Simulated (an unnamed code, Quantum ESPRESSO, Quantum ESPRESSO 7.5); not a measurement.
## Pd(110), 7 layers: vacuum level and surface dipole

Wanted: work functions and the surface dipole of Pd(110), 7 layers at several levels, with their cost.

Main program and level: Quantum ESPRESSO 7.5; plane-wave DFT, PBE, GBRV ultrasoft pseudopotentials (geometry and cross-check by the unnamed code with PAW datasets; geometry under PBE).

**Measured values to reproduce.**

For Pd (clean (110) face), “Anisotropic work function of elemental crystals” (2019, arxiv:1902.07811) quotes earlier work: work function (clean (110) face) 5.07 eV.

## Step 1: The structure

The cell holds 7 atoms: 7 Pd. Cell: a = 3.890 Å, b = 2.751 Å, c = 24.252 Å, α = 90.0°, β = 90.0°, γ = 90.0°. It derives from Pd. Vacuum lies along c.

## Step 2: Relaxation with the unnamed code

The geometry comes first, from a plane-wave PAW code, so that the later runs on this slab share one structure.

The input, input.yaml:

```yaml
crystal:
  lattice:
    - [3.89, 0.0, 0.0]
    - [0.0, 2.7506453788, 0.0]
    - [0.0, 0.0, 24.2519361364]
  atoms:
    - { symbol: Pd, position: [0.0, 0.0, 0.3298705701] }
    - { symbol: Pd, position: [0.5, 0.5, 0.3865803801] }
    - { symbol: Pd, position: [0.0, 0.0, 0.44329019] }
    - { symbol: Pd, position: [0.5, 0.5, 0.5] }
    - { symbol: Pd, position: [0.0, 0.0, 0.55670981] }
    - { symbol: Pd, position: [0.5, 0.5, 0.6134196199] }
    - { symbol: Pd, position: [0.0, 0.0, 0.6701294299] }
kpoints:
  mp_grid: { grid: [8, 10, 1] }
hamiltonian:
  xc: pbe
scf:
  occupations: { method: fermi_dirac, width: 0.1 }
  convergence: { dr2_threshold: 1.0e-08 }
efield:
  axis: 3
  dipole_correction: true
  ramp_position: 0.97
  ramp_width: 0.04
relax:
  f_tol: 0.01
  constraints: [{ sites: [2, 3, 4] }]
output:
  write_potential: true
  write_density: true
  volumetric_format: npy
```

Started as:

```console
$ dft run input.yaml --threads 4 --pin off --max-ram 8192MiB --backend cpu --events-out ev --progress --plain --runs-dir out
```

Numbers of over 12 decimals in the logs are rounded to 6 here.

Output:

```text
Engine: dft, aarch64-unknown-linux-gnu
Pseudopotentials: kind: paw
Pseudopotential: Pd, paw, valence charge 18, recommended cutoff 420 eV (normal), Pd.paw
Functional definition: PBE
  parameter kappa = 0.804
  parameter beta = 0.066725
  exchange = pbe_x(kappa = kappa, mu = beta*pi^2/3)
  correlation = pbe_c(beta = beta)
Crystal: 7 atoms, lattice volume = 259.496 Å³
Basis set: ecut = 420 eV, 5069 PW (Γ), exchange–correlation on 54×40×360 points (8 copies of the dense FFT grid, shifted against one another)
Bands: 76, of which v1, the nominal top of the filled ones, is band 63 counted from 1 (62 counted from 0)
Symmetry: 4 space group operations
k-points: 30 of 80
Non-local potential: Pd, projectors of the file, l = 0: 2, l = 1: 2, l = 2: 2, l = 3: 1
PAW form: soft (Blöchl's): semilocal exchange-correlation on the pseudo side does not see the compensation charge
PAW one-centre angular grid: Pd, 590 points (default); XC on 64 Gauss nodes
Initial density: superposition of atomic densities (neutral atoms: chi_scale 0, normalization atom), corrected by the library's trained network
Initial wavefunctions: pseudopotential atomic-orbital guess
Functional: x = pbe(κ = 0.804, μ = 0.219515), c = pbe(β = 0.066725)
SCF iter   1: F=—  HF=-48808.036556 eV  |F-HF|=—  |Δ(HF+E_count)|=         —  Δρ=1.06e-2  dr2=2.38e0  ethr=1.77e-3  p=0.000 e·Å  D=3.24e-5 V/Å  ΔV_dip=-0.00 eV  dr2_dipole=6.07e-6  V_vac-E_F(+/−)=4.52/4.52 eV  ⟨swp⟩=7.4  Hψ=9188  notcnv=0  defer=49
efield: sawtooth ramp at fractional position 0.9700 (set: `efield.ramp_position`, or a place that a band, a saddle search or an elastic batch's reference lends), width 0.0400; the density the first Hamiltonian is built on has a dipole p = 0.000 e·Å; the dipole correction subtracts the counter field D = 3.24e-5 V/Å, which shifts the + side's vacuum level by -0.00 eV against the − side's; the planar-averaged density in the ramp window peaks in size at 4.8e-6 e/Å³
preconditioner: auto → LDOS  [metal: Δε(μ)=0.012 eV  Ē_g=6.938 eV  σ=0.100 eV  W_gap=0.03  n_scr=58 (ndim 8)  ℏωp=19.3 eV  f_vac=0.550  D(μ)=13.73/eV (n_scr^D=142)  β→1.0]
SCF iter   2: F=—  HF=-48807.998176 eV  |F-HF|=—  |Δ(HF+E_count)|=   3.84e-2  Δρ=6.10e-3  dr2=1.48e-1  ethr=1.77e-3  p=-0.000 e·Å  D=-1.78e-5 V/Å  ΔV_dip=0.00 eV  dr2_dipole=6.52e-6  V_vac-E_F(+/−)=4.92/4.92 eV  ⟨swp⟩=2.5  Hψ=2812  notcnv=0  defer=93
SCF iter   3: F=—  HF=-48807.989362 eV  |F-HF|=—  |Δ(HF+E_count)|=   8.81e-3  Δρ=2.02e-3  dr2=9.38e-2  ethr=1.17e-4  p=-0.000 e·Å  D=-5.71e-6 V/Å  ΔV_dip=0.00 eV  dr2_dipole=6.12e-6  V_vac-E_F(+/−)=4.80/4.80 eV  ⟨swp⟩=2.0  Hψ=3484  notcnv=0  defer=101
SCF iter   4: F=—  HF=-48807.986409 eV  |F-HF|=—  |Δ(HF+E_count)|=   2.95e-3  Δρ=8.20e-4  dr2=2.31e-3  ethr=7.45e-5  p=-0.000 e·Å  D=-1.07e-5 V/Å  ΔV_dip=0.00 eV  dr2_dipole=5.28e-6  V_vac-E_F(+/−)=4.85/4.85 eV  ⟨swp⟩=1.5  Hψ=2243  notcnv=0  defer=101
SCF iter   5: F=—  HF=-48807.986625 eV  |F-HF|=—  |Δ(HF+E_count)|=   2.16e-4  Δρ=3.29e-4  dr2=4.26e-4  ethr=1.83e-6  p=-0.000 e·Å  D=-8.48e-6 V/Å  ΔV_dip=0.00 eV  dr2_dipole=2.81e-6  V_vac-E_F(+/−)=4.85/4.85 eV  ⟨swp⟩=2.0  Hψ=3333  notcnv=0  defer=101
SCF iter   6: F=—  HF=-48807.986718 eV  |F-HF|=—  |Δ(HF+E_count)|=   9.37e-5  Δρ=1.60e-4  dr2=1.07e-4  ethr=3.38e-7  p=-0.000 e·Å  D=-2.01e-6 V/Å  ΔV_dip=0.00 eV  dr2_dipole=2.03e-7  V_vac-E_F(+/−)=4.84/4.84 eV  ⟨swp⟩=2.6  Hψ=3636  notcnv=0  defer=101
SCF iter   7: F=—  HF=-48807.986706 eV  |F-HF|=—  |Δ(HF+E_count)|=   1.18e-5  Δρ=7.45e-5  dr2=2.59e-5  ethr=8.51e-8  p=0.000 e·Å  D=4.08e-7 V/Å  ΔV_dip=-0.00 eV  dr2_dipole=5.78e-9  V_vac-E_F(+/−)=4.84/4.84 eV  ⟨swp⟩=2.0  Hψ=3089  notcnv=0  defer=101
SCF iter   8: F=—  HF=-48807.986751 eV  |F-HF|=—  |Δ(HF+E_count)|=   4.45e-5  Δρ=3.43e-5  dr2=3.58e-6  ethr=2.06e-8  p=0.000 e·Å  D=9.13e-7 V/Å  ΔV_dip=-0.00 eV  dr2_dipole=4.24e-8  V_vac-E_F(+/−)=4.84/4.84 eV  ⟨swp⟩=2.0  Hψ=3083  notcnv=0  defer=101
SCF iter   9: F=—  HF=-48807.987009 eV  |F-HF|=—  |Δ(HF+E_count)|=   2.58e-4  Δρ=9.54e-6  dr2=3.80e-7  ethr=2.84e-9  p=0.000 e·Å  D=1.55e-7 V/Å  ΔV_dip=-0.00 eV  dr2_dipole=1.39e-8  V_vac-E_F(+/−)=4.84/4.84 eV  ⟨swp⟩=2.4  Hψ=3929  notcnv=0  defer=92
SCF iter  10: F=—  HF=-48807.987009 eV  |F-HF|=—  |Δ(HF+E_count)|=   2.31e-8  Δρ=2.96e-6  dr2=2.85e-8  ethr=3.02e-10  p=-0.000 e·Å  D=-1.94e-7 V/Å  ΔV_dip=0.00 eV  dr2_dipole=3.47e-9  V_vac-E_F(+/−)=4.84/4.84 eV  ⟨swp⟩=2.2  Hψ=3331  notcnv=0  defer=92
SCF iter  11: F=-48807.987009 eV  HF=-48807.987009 eV  |F-HF|=4.50e-8  |Δ(HF+E_count)|=   2.49e-8  Δρ=1.39e-6  dr2=8.79e-9  ethr=7.94e-12  p=-0.000 e·Å  D=-3.93e-7 V/Å  ΔV_dip=0.00 eV  dr2_dipole=4.58e-10  V_vac-E_F(+/−)=4.84/4.84 eV  ⟨swp⟩=9.3  Hψ=15199  notcnv=0
SCF 1 converged in 11 iterations: F = -48807.987009 eV  dr2 = 8.79e-9
  greatest PAW one-centre occupation: 0.999 electrons in one spin orbital (limit 2), on the Pd atom at site 6 (counted from 0), in its partial waves of l = 0
relax step   1: F+E_penalty+E_count = -48807.98700858 eV  Δ(F+E_penalty+E_count) = +0.000e0 eV  max|allowed force component| = 5.719e-1 eV/Å  Δτ_max = 0.0000 Å  (11 SCF iters, accepted)
Initial density: handed on by an earlier stage of this run
Initial wavefunctions: those handed on with the density
iter 1 solved again at ethr=1.75e-4 eV; its pass at ethr=3.10e-3 eV (dr2=2.21e-1 eV) is discarded
SCF iter   1: F=—  HF=-48808.067676 eV  |F-HF|=—  |Δ(HF+E_count)|=         —  Δρ=7.75e-3  dr2=2.26e-1  ethr=1.75e-4  p=0.000 e·Å  D=6.26e-7 V/Å  ΔV_dip=-0.00 eV  dr2_dipole=8.45e-9  V_vac-E_F(+/−)=4.85/4.85 eV  ⟨swp⟩=1.9  Hψ=8352  notcnv=0  defer=105
efield: sawtooth ramp at fractional position 0.9700 (set: `efield.ramp_position`, or a place that a band, a saddle search or an elastic batch's reference lends), width 0.0400; the density the first Hamiltonian is built on has a dipole p = 0.000 e·Å; the dipole correction subtracts the counter field D = 6.26e-7 V/Å, which shifts the + side's vacuum level by -0.00 eV against the − side's; the planar-averaged density in the ramp window peaks in size at 5.3e-7 e/Å³
preconditioner: auto → LDOS  [metal: Δε(μ)=0.022 eV  Ē_g=7.016 eV  σ=0.100 eV  W_gap=0.06  n_scr=58 (ndim 8)  ℏωp=19.3 eV  f_vac=0.547  D(μ)=14.43/eV (n_scr^D=144)  β→1.0]
SCF iter   2: F=—  HF=-48808.081132 eV  |F-HF|=—  |Δ(HF+E_count)|=   1.35e-2  Δρ=5.98e-3  dr2=1.95e-1  ethr=1.75e-4  p=0.000 e·Å  D=2.85e-5 V/Å  ΔV_dip=-0.00 eV  dr2_dipole=2.11e-5  V_vac-E_F(+/−)=4.82/4.82 eV  ⟨swp⟩=2.2  Hψ=3865  notcnv=0  defer=105
[...]
SCF iter  10: F=—  HF=-48808.034601 eV  |F-HF|=—  |Δ(HF+E_count)|=   2.87e-8  Δρ=3.72e-6  dr2=3.76e-8  ethr=3.64e-10  p=0.000 e·Å  D=2.85e-7 V/Å  ΔV_dip=-0.00 eV  dr2_dipole=7.76e-10  V_vac-E_F(+/−)=4.88/4.88 eV  ⟨swp⟩=2.1  Hψ=3246  notcnv=0  defer=105
SCF iter  11: F=-48808.034601 eV  HF=-48808.034601 eV  |F-HF|=3.26e-8  |Δ(HF+E_count)|=   6.71e-8  Δρ=1.08e-6  dr2=4.38e-9  ethr=7.94e-12  p=0.000 e·Å  D=1.53e-7 V/Å  ΔV_dip=-0.00 eV  dr2_dipole=1.62e-10  V_vac-E_F(+/−)=4.88/4.88 eV  ⟨swp⟩=9.4  Hψ=15165  notcnv=0
SCF 2 converged in 11 iterations: F = -48808.034601 eV  dr2 = 4.38e-9
  greatest PAW one-centre occupation: 0.999 electrons in one spin orbital (limit 2), on the Pd atom at site 0 (counted from 0), in its partial waves of l = 0
relax step   2: F+E_penalty+E_count = -48808.03460076 eV  Δ(F+E_penalty+E_count) = -4.759e-2 eV  max|allowed force component| = 5.768e-2 eV/Å  Δτ_max = 0.1072 Å  (11 SCF iters, accepted)
SCF iter   1: F=—  HF=-48808.036975 eV  |F-HF|=—  |Δ(HF+E_count)|=         —  Δρ=1.48e-3  dr2=4.53e-3  ethr=6.35e-5  p=0.000 e·Å  D=6.44e-7 V/Å  ΔV_dip=-0.00 eV  dr2_dipole=9.31e-10  V_vac-E_F(+/−)=4.87/4.87 eV  ⟨swp⟩=3.1  Hψ=4510  notcnv=0  defer=103
efield: sawtooth ramp at fractional position 0.9700 (set: `efield.ramp_position`, or a place that a band, a saddle search or an elastic batch's reference lends), width 0.0400; the density the first Hamiltonian is built on has a dipole p = 0.000 e·Å; the dipole correction subtracts the counter field D = 6.44e-7 V/Å, which shifts the + side's vacuum level by -0.00 eV against the − side's; the planar-averaged density in the ramp window peaks in size at 4.5e-7 e/Å³
preconditioner: auto → LDOS  [metal: Δε(μ)=0.013 eV  Ē_g=7.034 eV  σ=0.100 eV  W_gap=0.03  n_scr=58 (ndim 8)  ℏωp=19.3 eV  f_vac=0.547  D(μ)=14.47/eV (n_scr^D=144)  β→1.0]
SCF iter   2: F=—  HF=-48808.037209 eV  |F-HF|=—  |Δ(HF+E_count)|=   2.34e-4  Δρ=1.05e-3  dr2=9.31e-3  ethr=3.60e-6  p=-0.000 e·Å  D=-1.11e-5 V/Å  ΔV_dip=0.00 eV  dr2_dipole=2.78e-6  V_vac-E_F(+/−)=4.90/4.90 eV  ⟨swp⟩=3.0  Hψ=4831  notcnv=0  defer=103
SCF iter   3: F=—  HF=-48808.035704 eV  |F-HF|=—  |Δ(HF+E_count)|=   1.50e-3  Δρ=2.90e-4  dr2=2.49e-4  ethr=3.60e-6  p=-0.000 e·Å  D=-7.61e-6 V/Å  ΔV_dip=0.00 eV  dr2_dipole=1.75e-6  V_vac-E_F(+/−)=4.88/4.88 eV  ⟨swp⟩=2.0  Hψ=3353  notcnv=0  defer=103
SCF iter   4: F=—  HF=-48808.035700 eV  |F-HF|=—  |Δ(HF+E_count)|=   4.28e-6  Δρ=2.09e-4  dr2=1.65e-4  ethr=1.98e-7  p=0.000 e·Å  D=8.74e-7 V/Å  ΔV_dip=-0.00 eV  dr2_dipole=1.51e-8  V_vac-E_F(+/−)=4.88/4.88 eV  ⟨swp⟩=2.7  Hψ=4431  notcnv=0  defer=103
SCF iter   5: F=—  HF=-48808.035669 eV  |F-HF|=—  |Δ(HF+E_count)|=   3.07e-5  Δρ=5.10e-5  dr2=1.25e-5  ethr=1.31e-7  p=0.000 e·Å  D=1.99e-7 V/Å  ΔV_dip=-0.00 eV  dr2_dipole=1.43e-8  V_vac-E_F(+/−)=4.88/4.88 eV  ⟨swp⟩=2.1  Hψ=3372  notcnv=0  defer=103
SCF iter   6: F=—  HF=-48808.035711 eV  |F-HF|=—  |Δ(HF+E_count)|=   4.22e-5  Δρ=2.53e-5  dr2=2.99e-6  ethr=9.96e-9  p=0.000 e·Å  D=8.74e-7 V/Å  ΔV_dip=-0.00 eV  dr2_dipole=1.12e-9  V_vac-E_F(+/−)=4.88/4.88 eV  ⟨swp⟩=2.1  Hψ=3211  notcnv=0  defer=103
SCF iter   7: F=—  HF=-48808.035969 eV  |F-HF|=—  |Δ(HF+E_count)|=   2.58e-4  Δρ=1.09e-5  dr2=5.54e-7  ethr=2.37e-9  p=0.000 e·Å  D=8.00e-7 V/Å  ΔV_dip=-0.00 eV  dr2_dipole=6.13e-9  V_vac-E_F(+/−)=4.88/4.88 eV  ⟨swp⟩=1.2  Hψ=2273  notcnv=0  defer=103
SCF iter   8: F=—  HF=-48808.035970 eV  |F-HF|=—  |Δ(HF+E_count)|=   4.07e-8  Δρ=3.27e-6  dr2=8.17e-8  ethr=4.40e-10  p=0.000 e·Å  D=3.54e-7 V/Å  ΔV_dip=-0.00 eV  dr2_dipole=7.26e-10  V_vac-E_F(+/−)=4.88/4.88 eV  ⟨swp⟩=2.0  Hψ=2596  notcnv=0  defer=103
SCF iter   9: F=-48808.035970 eV  HF=-48808.035970 eV  |F-HF|=8.96e-9  |Δ(HF+E_count)|=   9.66e-8  Δρ=1.33e-6  dr2=7.99e-9  ethr=7.94e-12  p=0.000 e·Å  D=2.36e-7 V/Å  ΔV_dip=-0.00 eV  dr2_dipole=2.02e-11  V_vac-E_F(+/−)=4.88/4.88 eV  ⟨swp⟩=7.9  Hψ=15579  notcnv=0
SCF 3 converged in 9 iterations: F = -48808.035970 eV  dr2 = 7.99e-9
relax step   3: F+E_penalty+E_count = -48808.03596962 eV  Δ(F+E_penalty+E_count) = -1.369e-3 eV  max|allowed force component| = 2.824e-3 eV/Å  Δτ_max = 0.0153 Å  (9 SCF iters, accepted)
NSCF: frozen V_eff on 30 k-points
the band table was solved once a step of the walk had ended and its energy, with any forces and stress, was formed, with the checks that follow a solve (11907 applications of the Hamiltonian). They found nothing against the state; the energy, forces and stress were not computed again (output.eigenvalues in the input reference)
WARN: The output density's exchange-correlation potential varies sharply where the density is thin. Do not read a vacuum level from v_tot or v_xc, or from such a field of the output density. On a cell that repeats whose density bears no net charge and no dipole along the vacuum's axis use v_es (v_loc + v_h of the components); under efield.dipole_correction with no amplitude use v_es + v_field, which holds any externa [...]
SCF converged after 9 iterations
Free energy (F): -48808.035970 eV
Harris-Foulkes:  -48808.035970 eV  (|F-HF|=8.96e-9)
Internal energy: -48807.573166 eV  (E = F + TS)
E sigma→0 (E₀):  -48807.804568 eV
Entropy (-TS):   -0.462803 eV (-66.115 meV/atom)
Fermi energy:    4.943253 eV
Dipole field:    D = 0.000006 V/Å  (p = 0.000008 e·Å, saw-weighted, corrected)
Work function:   Φ+ = 4.8767 eV   Φ− = 4.8768 eV
Levels:          The Fermi level and band energies are counted from a zero that moves with the ramp; work functions are not
--- Per-component energies (eV) ---
  E_band       = -2799.407585
  E_kinetic    = 3594.652162
  E_local      = -207639.402724  (includes V_loc(G=0)·N_el)
  E_nonlocal   = 1523.014167
  E_hartree    = 101753.811633
  E_xc         = -1177.149843
  E_vxc        = -1476.261281  (∫ρ·V_xc dr)
  E_paw        = -26253.585822  (= ΣΔE_a)
  E_vpaw       = -2309.042377  (= ΣTr[D̂ρ^β])
  E_aug_tail   = 0.001552  (compensation charges beyond the density's cutoff)
  E_efield     = 0.000000  (sawtooth field / dipole correction)
  E_vefield    = -0.000169  (∫n·V_field dr)
  E_ewald      = 79391.085710
  E_smearing   = -0.462803  (= −TS)
  E_closure    = -0.000000  (closes the sum)
  Σ components = -48808.035970   (vs F -48808.035970, Δ=0.00e0)
--- Forces (eV/Å), atoms counted from 1 ---
  atom   1  Pd     0.00000000     0.00000000    -0.00282386
  atom   2  Pd     0.00000000     0.00000000    -0.00143719
  atom   3  Pd     0.00000000     0.00000000    -0.31280503
  atom   4  Pd     0.00000000     0.00000000     0.00000012
  atom   5  Pd     0.00000000     0.00000000     0.31280689
  atom   6  Pd     0.00000000     0.00000000     0.00143904
  atom   7  Pd     0.00000000     0.00000000     0.00281790
  max |Σ_I F_I| component: 2.13e-6 eV/Å
--- Band table (eV; the first three rows and the last of 30) ---
  k-point 0: bands = [... 59 lower, 4.4817, 4.5481, 4.6050, 4.7908, 4.7921, 5.0187, 5.1823, 5.5638, ... 9 higher]
  k-point 1: bands = [... 59 lower, 4.3012, 4.5558, 4.6506, 4.6939, 4.7460, 4.9301, 5.1739, 5.7142, ... 9 higher]
  k-point 2: bands = [... 59 lower, 4.2321, 4.4652, 4.5001, 4.6854, 4.8178, 5.1222, 5.1696, 6.1400, ... 9 higher]
  k-point 29: bands = [... 59 lower, 4.9489, 4.9977, 5.0412, 5.0986, 6.8949, 7.0455, 8.7761, 9.0272, ... 9 higher]
--- Relaxed structure (3 steps of the walk, 3 accepted, 0 SCFs on fresh bases) ---
  F+E_penalty+E_count = -48808.03596962 eV   max|allowed force component| = 2.824e-3 eV/Å
  atoms:
    - { symbol: Pd, position: [0.0, 0.0, 0.328946] }
    - { symbol: Pd, position: [0.500000, 0.500000, 0.382791] }
    - { symbol: Pd, position: [0.0, 0.0, 0.44329019] }
    - { symbol: Pd, position: [0.500000, 0.500000, 0.5] }
    - { symbol: Pd, position: [0.0, 0.0, 0.55670981] }
    - { symbol: Pd, position: [0.500000, 0.500000, 0.617209] }
    - { symbol: Pd, position: [0.0, 0.0, 0.671054] }
```

Elapsed: 41 s, on 4 threads of Arm Neoverse V2, shared host; peak memory 0.93 GiB.

The steps of the relaxation:

| step | energy less that of the first step (eV) | largest force component (eV/Å) |
| --- | --- | --- |
| 1 | 0.0000 | 0.5719 |
| 2 | -0.0476 | 0.0577 |
| 3 | -0.0490 | 0.0028 |

Forces are held to the 4 operations that the run works with; a distortion that breaks them can't arise in this run.

The atoms that moved most (Å):

| atom | dx | dy | dz | length |
| --- | --- | --- | --- | --- |
| Pd2 | 0.000 | 0.000 | -0.092 | 0.092 |
| Pd6 | 0.000 | 0.000 | 0.092 | 0.092 |
| Pd7 | 0.000 | 0.000 | 0.022 | 0.022 |
| Pd1 | 0.000 | 0.000 | -0.022 | 0.022 |

The relaxation lowers the energy by 7 meV an atom. Held were the atoms numbered 3, 4 and 5; the forces quoted are those on the free ones.

Numbers from this step:

| Item | Value |
| --- | --- |
| free energy | -48808.0360 eV |
| energy at zero smearing | -48807.8046 eV |
| smearing term TS | 0.4628 eV |
| Fermi energy | 4.943 eV |
| symmetry operations | 4 |
| work function of the upper face | 4.877 eV |
| work function of the lower face | 4.877 eV |
| dipole along the normal | 7.95e-6 e·Å |

(Part 1 of 6 ends here.)

[Logs are printed without paths, hosts, clocks, repeated set-up lines and the standing remarks that a program may print on its own settings, such as how far it seeks lower states.]

[Hosts, paths, dates, database ids (printed as entryN), source tags and the programs' standing remarks are cut or masked in the printed files.]

[Maps of the electrostatic potential energy from the unnamed code leave out the sawtooth potential of an applied field or a dipole correction, so their vacuum need not be flat; planar profiles and work functions include it.]
